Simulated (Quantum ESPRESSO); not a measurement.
# Monolayer T-HfS2, strain -3 %: surface electronic structure, part 3 of 4

How far below the vacuum do the levels of monolayer T-HfS2, strain -3 % lie, and where along the normal do they sit? Spin–orbit coupling is left out of the bands unless a step names it.

Quantum ESPRESSO 7.5; DFT, PBEsol, plane waves, ultrasoft GBRV pseudopotentials, scalar-relativistic.

So far, gap on the k-mesh (eV): step 2 (the crystal that the slab is cut from) 1.15.

## 4. Self-consistent run

The self-consistent run comes first.

scf.in reads:

```
&control
  calculation = 'scf'
  prefix = 'pes'
  outdir = './tmp'
  pseudo_dir = './pp'
  tprnfor = .true.
/
&system
  ibrav = 0
  nat = 3
  ntyp = 2
  ecutwfc = 40.0
  ecutrho = 200.0
  occupations = 'smearing'
  nbnd = 20
  smearing = 'fd'
  degauss = 0.00147
/
&electrons
  conv_thr = 1.8e-08
  mixing_beta = 0.3
  electron_maxstep = 120
  mixing_mode = 'local-TF'
/
ATOMIC_SPECIES
S 32.0600 s_pbesol_v1.4.uspp.F.UPF
Hf 178.4900 hf_pbesol_v1.uspp.F.UPF
CELL_PARAMETERS angstrom
 3.530474010 0.000000000 0.000000000
 -1.765237000 3.057478750 0.000000000
 0.000000000 0.000000000 17.858803920
ATOMIC_POSITIONS crystal
S 0.333333330 0.666666670 0.582314310
Hf 0.000000000 0.000000000 0.500000000
S 0.666666670 0.333333330 0.417685690
K_POINTS automatic
12 12 1 0 0 0
```

Launch:

```console
> OMP_NUM_THREADS=1 mpirun -n 4 pw.x -nk 4 -in scf.in > scf.out
```

Log:

```text
[banner, memory and clock lines left out]
Program PWSCF v.7.5 starts

          URL

     Message from routine setup:
     using ibrav=0 with symmetry is DISCOURAGED, use correct ibrav instead

     G-vector sticks info

     bravais-lattice index     =            0
     lattice parameter (alat)  =       6.6716  a.u.
     unit-cell volume          =    1300.9046 (a.u.)^3
     number of atoms/cell      =            3
     number of atomic types    =            2
     number of electrons       =        24.00
     number of Kohn-Sham states=           20
     kinetic-energy cutoff     =      40.0000  Ry
     charge density cutoff     =     200.0000  Ry
     scf convergence threshold =      1.8E-08
     mixing beta               =       0.3000
     number of iterations used =            8  local-TF  mixing
     Exchange-correlation= SLA  PW   PSX  PSC
                           (   1   4  10   8   0   0   0)

     celldm(1)=   6.671629  celldm(2)=   0.000000  celldm(3)=   0.000000
     celldm(4)=   0.000000  celldm(5)=   0.000000  celldm(6)=   0.000000

     crystal axes: (cart. coord. in units of alat)
               a(1) = (   1.000000   0.000000   0.000000 )
               a(2) = (  -0.500000   0.866025   0.000000 )
               a(3) = (   0.000000   0.000000   5.058472 )

     reciprocal axes: (cart. coord. in units 2 pi/alat)
               b(1) = (  1.000000  0.577351 -0.000000 )
               b(2) = (  0.000000  1.154701  0.000000 )
               b(3) = (  0.000000 -0.000000  0.197688 )

     PseudoPot. # 1 for S  read from file:
     ./pp/s_pbesol_v1.4.uspp.F.UPF
     Pseudo is Ultrasoft + core correction, Zval =  6.0
     Generated by new atomic code, or converted to UPF format
     Using radial grid of  907 points,  6 beta functions with:
                l(1) =   0
                l(2) =   0
                l(3) =   1
                l(4) =   1
                l(5) =   2
                l(6) =   2
     Q(r) pseudized with  8 coefficients,  rinner =    1.300   1.300   1.300
                                                       1.300   1.300

     PseudoPot. # 2 for Hf read from file:
     ./pp/hf_pbesol_v1.uspp.F.UPF
     Pseudo is Ultrasoft + core correction, Zval = 12.0
     Generated by new atomic code, or converted to UPF format
     Using radial grid of  921 points,  8 beta functions with:
                l(1) =   0
                l(2) =   0
                l(3) =   0
                l(4) =   1
                l(5) =   1
                l(6) =   2
                l(7) =   2
                l(8) =   3
     Q(r) pseudized with  6 coefficients,  rinner =    1.200   1.200   1.200
                                                       1.200   1.200   1.200
                                                       1.200

     atomic species   valence    mass     pseudopotential
     S                 6.00    32.06000     S ( 1.00)
     Hf               12.00   178.49000     Hf( 1.00)

     12 Sym. Ops., with inversion, found

   Cartesian axes

     site n.     atom                  positions (alat units)
         1        S      tau(   1) = (  -0.0000000   0.5773500   2.9456206  )
         2        Hf     tau(   2) = (   0.0000000   0.0000000   2.5292360  )
         3        S      tau(   3) = (   0.5000000   0.2886750   2.1128514  )

     number of k points=    19  Fermi-Dirac smearing, width (Ry)=  0.0015
                       cart. coord. in units 2pi/alat
        k(    1) = (   0.0000000   0.0000000   0.0000000), wk =   0.0138889
        k(    2) = (   0.0000000   0.0962251   0.0000000), wk =   0.0833333
        k(    3) = (   0.0000000   0.1924502   0.0000000), wk =   0.0833333
        k(    4) = (   0.0000000   0.2886753   0.0000000), wk =   0.0833333
        k(    5) = (   0.0000000   0.3849004   0.0000000), wk =   0.0833333
        k(    6) = (   0.0000000   0.4811254   0.0000000), wk =   0.0833333
        k(    7) = (   0.0000000  -0.5773505   0.0000000), wk =   0.0416667
        k(    8) = (   0.0833333   0.1443376   0.0000000), wk =   0.0833333
        k(    9) = (   0.0833333   0.2405627   0.0000000), wk =   0.1666667
        k(   10) = (   0.0833333   0.3367878   0.0000000), wk =   0.1666667
        k(   11) = (   0.0833333   0.4330129   0.0000000), wk =   0.1666667
        k(   12) = (   0.0833333   0.5292380   0.0000000), wk =   0.1666667
        k(   13) = (   0.1666667   0.2886753   0.0000000), wk =   0.0833333
        k(   14) = (   0.1666667   0.3849004   0.0000000), wk =   0.1666667
        k(   15) = (   0.1666667   0.4811254   0.0000000), wk =   0.1666667
        k(   16) = (   0.1666667   0.5773505   0.0000000), wk =   0.0833333
        k(   17) = (   0.2500000   0.4330129   0.0000000), wk =   0.0833333
        k(   18) = (   0.2500000   0.5292380   0.0000000), wk =   0.1666667
        k(   19) = (   0.3333333   0.5773505   0.0000000), wk =   0.0277778

     Dense  grid:    61975 G-vectors     FFT dimensions: (  32,  32, 160)

     Smooth grid:    44529 G-vectors     FFT dimensions: (  27,  27, 135)

     Check: negative core charge=   -0.000015

     Initial potential from superposition of free atoms

     starting charge      21.9999, renormalised to      24.0000

     negative rho (up, down):  1.152E-01 0.000E+00
     Starting wfcs are   21 randomized atomic wfcs

     per-process dynamical memory:    57.2 Mb

     Self-consistent Calculation

     iteration #  1     ecut=    40.00 Ry     beta= 0.30
     Davidson diagonalization with overlap
     ethr =  1.00E-02,  avg # of iterations =  7.8

     negative rho (up, down):  1.083E-01 0.000E+00

     total energy              =    -207.22214934 Ry
     estimated scf accuracy    <       1.00982736 Ry

     iteration #  2     ecut=    40.00 Ry     beta= 0.30
     Davidson diagonalization with overlap
     ethr =  4.21E-03,  avg # of iterations =  1.0

     negative rho (up, down):  8.649E-02 0.000E+00

     total energy              =    -206.71124678 Ry
     estimated scf accuracy    <       0.69186482 Ry

     iteration #  3     ecut=    40.00 Ry     beta= 0.30
     Davidson diagonalization with overlap
     ethr =  2.88E-03,  avg # of iterations =  2.2

     negative rho (up, down):  9.235E-02 0.000E+00

     total energy              =    -206.90744876 Ry
     estimated scf accuracy    <       0.07290974 Ry

     iteration #  4     ecut=    40.00 Ry     beta= 0.30
     Davidson diagonalization with overlap
     ethr =  3.04E-04,  avg # of iterations =  5.6

     negative rho (up, down):  9.441E-02 0.000E+00

     total energy              =    -206.92325521 Ry
     estimated scf accuracy    <       0.02444606 Ry

[...]
Davidson diagonalization with overlap
     ethr =  4.88E-06,  avg # of iterations =  6.4

     negative rho (up, down):  1.120E-01 0.000E+00

     total energy              =    -206.90523665 Ry
     estimated scf accuracy    <       0.00110261 Ry

     iteration #  8     ecut=    40.00 Ry     beta= 0.30
     Davidson diagonalization with overlap
     ethr =  4.59E-06,  avg # of iterations =  1.0

     negative rho (up, down):  1.121E-01 0.000E+00

     total energy              =    -206.90506281 Ry
     estimated scf accuracy    <       0.00051314 Ry

     iteration #  9     ecut=    40.00 Ry     beta= 0.30
     Davidson diagonalization with overlap
     ethr =  2.14E-06,  avg # of iterations =  2.4

     negative rho (up, down):  1.126E-01 0.000E+00

     total energy              =    -206.90509603 Ry
     estimated scf accuracy    <       0.00011151 Ry

     iteration # 10     ecut=    40.00 Ry     beta= 0.30
     Davidson diagonalization with overlap
     ethr =  4.65E-07,  avg # of iterations =  1.9

     negative rho (up, down):  1.120E-01 0.000E+00

     total energy              =    -206.90521355 Ry
     estimated scf accuracy    <       0.00006908 Ry

     iteration # 11     ecut=    40.00 Ry     beta= 0.30
     Davidson diagonalization with overlap
     ethr =  2.88E-07,  avg # of iterations =  5.1

     negative rho (up, down):  1.121E-01 0.000E+00

     total energy              =    -206.90502500 Ry
     estimated scf accuracy    <       0.00056087 Ry

     iteration # 12     ecut=    40.00 Ry     beta= 0.30
     Davidson diagonalization with overlap
     ethr =  2.88E-07,  avg # of iterations =  4.7

     negative rho (up, down):  1.121E-01 0.000E+00

     total energy              =    -206.90504304 Ry
     estimated scf accuracy    <       0.00004743 Ry

     iteration # 13     ecut=    40.00 Ry     beta= 0.30
     Davidson diagonalization with overlap
     ethr =  1.98E-07,  avg # of iterations =  4.2

     negative rho (up, down):  1.121E-01 0.000E+00

     total energy              =    -206.90506649 Ry
     estimated scf accuracy    <       0.00002387 Ry

     iteration # 14     ecut=    40.00 Ry     beta= 0.30
     Davidson diagonalization with overlap
     ethr =  9.95E-08,  avg # of iterations =  1.0

     negative rho (up, down):  1.122E-01 0.000E+00

     total energy              =    -206.90506258 Ry
     estimated scf accuracy    <       0.00001046 Ry

     iteration # 15     ecut=    40.00 Ry     beta= 0.30
     Davidson diagonalization with overlap
     ethr =  4.36E-08,  avg # of iterations =  2.0

     negative rho (up, down):  1.122E-01 0.000E+00

     total energy              =    -206.90506318 Ry
     estimated scf accuracy    <       0.00000104 Ry

     iteration # 16     ecut=    40.00 Ry     beta= 0.30
     Davidson diagonalization with overlap
     ethr =  4.32E-09,  avg # of iterations =  3.1

     negative rho (up, down):  1.122E-01 0.000E+00

     End of self-consistent calculation

          k = 0.0000 0.0000 0.0000 (  5587 PWs)   bands (ev):

   -63.3070 -32.0253 -31.8896 -31.8896 -14.7200 -13.2416  -6.0468  -4.2160
    -4.2160  -2.7373  -1.5243  -1.5243   0.4498   0.4498   1.0277   3.3749
     3.8809   4.1248   4.1765   4.1765

          k = 0.0000 0.0962 0.0000 (  5589 PWs)   bands (ev):

   -63.3064 -32.0217 -31.9079 -31.8937 -14.6289 -13.2440  -5.9442  -4.4580
    -4.1717  -2.5194  -2.1004  -1.7541   0.4591   0.7337   1.1999   3.5256
     3.6771   4.0694   4.1378   4.3524

          k = 0.0000 0.1925 0.0000 (  5569 PWs)   bands (ev):

   -63.3045 -32.0118 -31.9572 -31.9047 -14.3727 -13.2491  -5.6648  -4.8579
    -4.0679  -3.2067  -2.2520  -2.1705   0.2316   1.2976   1.6013   3.3145
     3.9326   4.1191   4.4627   4.9258

          k = 0.0000 0.2887 0.0000 (  5544 PWs)   bands (ev):

   -63.3020 -32.0247 -31.9974 -31.9197 -14.0076 -13.2456  -5.4480  -5.0404
    -4.2275  -3.9866  -2.4880  -2.3064  -0.1178   1.8457   2.0218   3.5123
     4.2533   4.5020   5.0280   5.6122

          k = 0.0000 0.3849 0.0000 (  5566 PWs)   bands (ev):

   -63.2995 -32.0902 -31.9841 -31.9347 -13.6603 -13.1817  -5.8585  -5.0405
    -4.3898  -4.0011  -2.6726  -2.6126  -0.4033   2.3081   2.4374   4.2402
     4.5102   5.0784   5.3572   5.9150

          k = 0.0000 0.4811 0.0000 (  5552 PWs)   bands (ev):

   -63.2977 -32.1376 -31.9740 -31.9456 -13.5103 -12.9899  -6.4434  -4.9770
    -4.1576  -4.0702  -3.0057  -2.6139  -0.5648   2.6768   2.8367   4.5825
     4.7396   5.1626   5.2705   6.2897

          k = 0.0000-0.5774 0.0000 (  5578 PWs)   bands (ev):

   -63.2970 -32.1550 -31.9704 -31.9496 -13.4867 -12.8762  -6.6833  -4.8609
    -4.1903  -4.1045  -3.0551  -2.6013  -0.6188   2.8342   3.0292   4.4771
     4.6889   4.8284   6.1819   6.6592

          k = 0.0833 0.1443 0.0000 (  5575 PWs)   bands (ev):

   -63.3051 -32.0149 -31.9408 -31.9022 -14.4549 -13.2480  -5.7496  -4.7537
    -4.1163  -2.8115  -2.3001  -2.1814   0.6879   0.7078   1.5875   3.4493
     3.7701   3.9829   4.3454   4.7801

          k = 0.0833 0.2406 0.0000 (  5556 PWs)   bands (ev):

[...]
3.8703   4.2882   4.8488   5.3714

          k = 0.0833 0.3368 0.0000 (  5551 PWs)   bands (ev):

[...]
4.2643   4.9365   5.4980   6.0254

          k = 0.0833 0.4330 0.0000 (  5553 PWs)   bands (ev):

[...]
4.9771   5.2815   5.7713   5.8821

          k = 0.0833 0.5292 0.0000 (  5559 PWs)   bands (ev):

[...]
4.8774   5.0815   5.9774   6.9170

          k = 0.1667 0.2887 0.0000 (  5551 PWs)   bands (ev):

[...]
4.1486   4.8291   5.4541   5.9169

          k = 0.1667 0.3849 0.0000 (  5543 PWs)   bands (ev):

[...]
4.9080   5.5453   6.0560   6.4013

          k = 0.1667 0.4811 0.0000 (  5551 PWs)   bands (ev):

[...]
5.3578   5.6946   6.2080   6.5675

          k = 0.1667 0.5774 0.0000 (  5560 PWs)   bands (ev):

   -63.2964 -32.1320 -31.9922 -31.9673 -13.3338 -12.9356  -6.3282  -5.0947
    -4.1926  -3.9868  -3.6743  -3.1237   0.3531   2.5257   2.5597   4.0931
     5.0445   5.7555   6.3384   7.4422

          k = 0.2500 0.4330 0.0000 (  5555 PWs)   bands (ev):

   -63.2970 -32.1042 -32.0023 -31.9701 -13.2035 -13.1919  -5.8159  -5.2620
    -4.4026  -3.9297  -3.9145  -2.9774   1.0277   1.3948   2.8602   3.7589
     5.4593   6.1831   6.4088   6.5927

          k = 0.2500 0.5292 0.0000 (  5564 PWs)   bands (ev):

   -63.2961 -32.1062 -32.0293 -31.9656 -13.1921 -13.0240  -5.9135  -5.2405
    -4.7270  -3.8719  -3.7470  -3.2791   1.0015   1.9020   2.5215   3.9913
     5.1201   6.3295   6.7025   7.2749

          k = 0.3333 0.5774 0.0000 (  5535 PWs)   bands (ev):

   -63.2958 -32.0732 -32.0732 -31.9639 -13.0766 -13.0766  -5.5347  -5.2895
    -5.2895  -3.6637  -3.6637  -3.5620   1.3438   2.0216   2.0216   4.4990
     4.4990   6.3596   7.5023   7.8219

     the Fermi energy is    -1.0589 ev

!    total energy              =    -206.90506353 Ry
     estimated scf accuracy    <          8.8E-09 Ry
     smearing contrib. (-TS)   =      -0.00000000 Ry
     internal energy E=F+TS    =    -206.90506353 Ry

     The total energy is F=E-TS. E is the sum of the following terms:
     one-electron contribution =    -653.47334748 Ry
     hartree contribution      =     326.88635034 Ry
     xc contribution           =     -92.08391615 Ry
     ewald contribution        =     211.76584976 Ry

     convergence has been achieved in  16 iterations

     negative rho (up, down):  1.122E-01 0.000E+00

     Forces acting on atoms (cartesian axes, Ry/au):

     atom    1 type  1   force =     0.00000000    0.00000000    0.00224460
     atom    2 type  2   force =     0.00000000    0.00000000    0.00000000
     atom    3 type  1   force =     0.00000000   -0.00000000   -0.00224460

     Total force =     0.003174     Total SCF correction =     0.000117

     XML data file, charge density, pseudopotentials, collected wavefunctions

                                        0.00s GPU  (     354 calls)
```

Run time: 50 s. Hardware: 4 MPI ranks of Arm Neoverse N1, shared host; 3.3 min of CPU time.

This step gave:

```yaml
free_energy: -2815.0868 eV
fermi_energy: -1.059 eV
gap_on_the_k_mesh: 0.9055 eV
```

## 5. Planar potential and vacuum level

pp.x writes the bare plus Hartree potential and average.x takes its planar mean, whose flat part in the vacuum is the vacuum level.

pp.in reads:

```
&inputpp
  prefix = 'pes'
  outdir = './tmp'
  filplot = 'v.dat'
  plot_num = 11
/
```

average.in reads:

```
1
v.dat
1.0
400
3
3.779
```

Launch:

```console
> OMP_NUM_THREADS=1 pp.x -in pp.in > pp.out
> OMP_NUM_THREADS=1 average.x < average.in > average.out
```

Log:

```text
[banner, memory and clock lines left out]
Program POST-PROC v.7.5 starts

          URL

     ./tmp/pes.save/

     IMPORTANT: XC functional enforced from input :
     Exchange-correlation= PBESOL
                           (   1   4  10   8   0   0   0)
     Any further DFT definition will be discarded
     Please, verify this is what you really want

     G-vector sticks info

     Check: negative core charge=   -0.000015

     negative rho (up, down):  1.122E-01 0.000E+00

     Calling punch_plot, plot_num =  11
     Writing data to file  v.dat
     Message from routine chdens:
     namelist plot not found or invalid, exiting
```

It took 3.1 s on 1 MPI rank.

Numbers from this step:

| Property | Result |
| --- | --- |
| ionisation potential, upper face | 6.176 eV |
| upper vacuum level less the lowest empty level (Kohn–Sham affinity) | 5.271 eV |
| ionisation potential, lower face | 6.176 eV |

From the valence-band maximum. The planar mean, electrostatic potential by z:

```csv
z (Å),"planar mean, electrostatic potential (eV)"
0,6.18
1,6.18
2,6.18
3,6.18
4,6.18
5,6.16
6,5.77
7,-2.93
8,-6.30
9,-5.26
10,-7.70
11,0.0139
12,5.92
13,6.16
14,6.18
15,6.18
16,6.18
17,6.18
```

(Part 3 of 4 ends here.)

[Logs are printed without paths, hosts, clocks, repeated set-up lines and the standing remarks that a program may print on its own settings, such as how far it seeks lower states.]

[Hosts, paths, dates, database ids (printed as entryN), source tags and the programs' standing remarks are cut or masked in the printed files.]

[Maps of the electrostatic potential energy from the unnamed code leave out the sawtooth potential of an applied field or a dipole correction, so their vacuum need not be flat; work functions include it.]
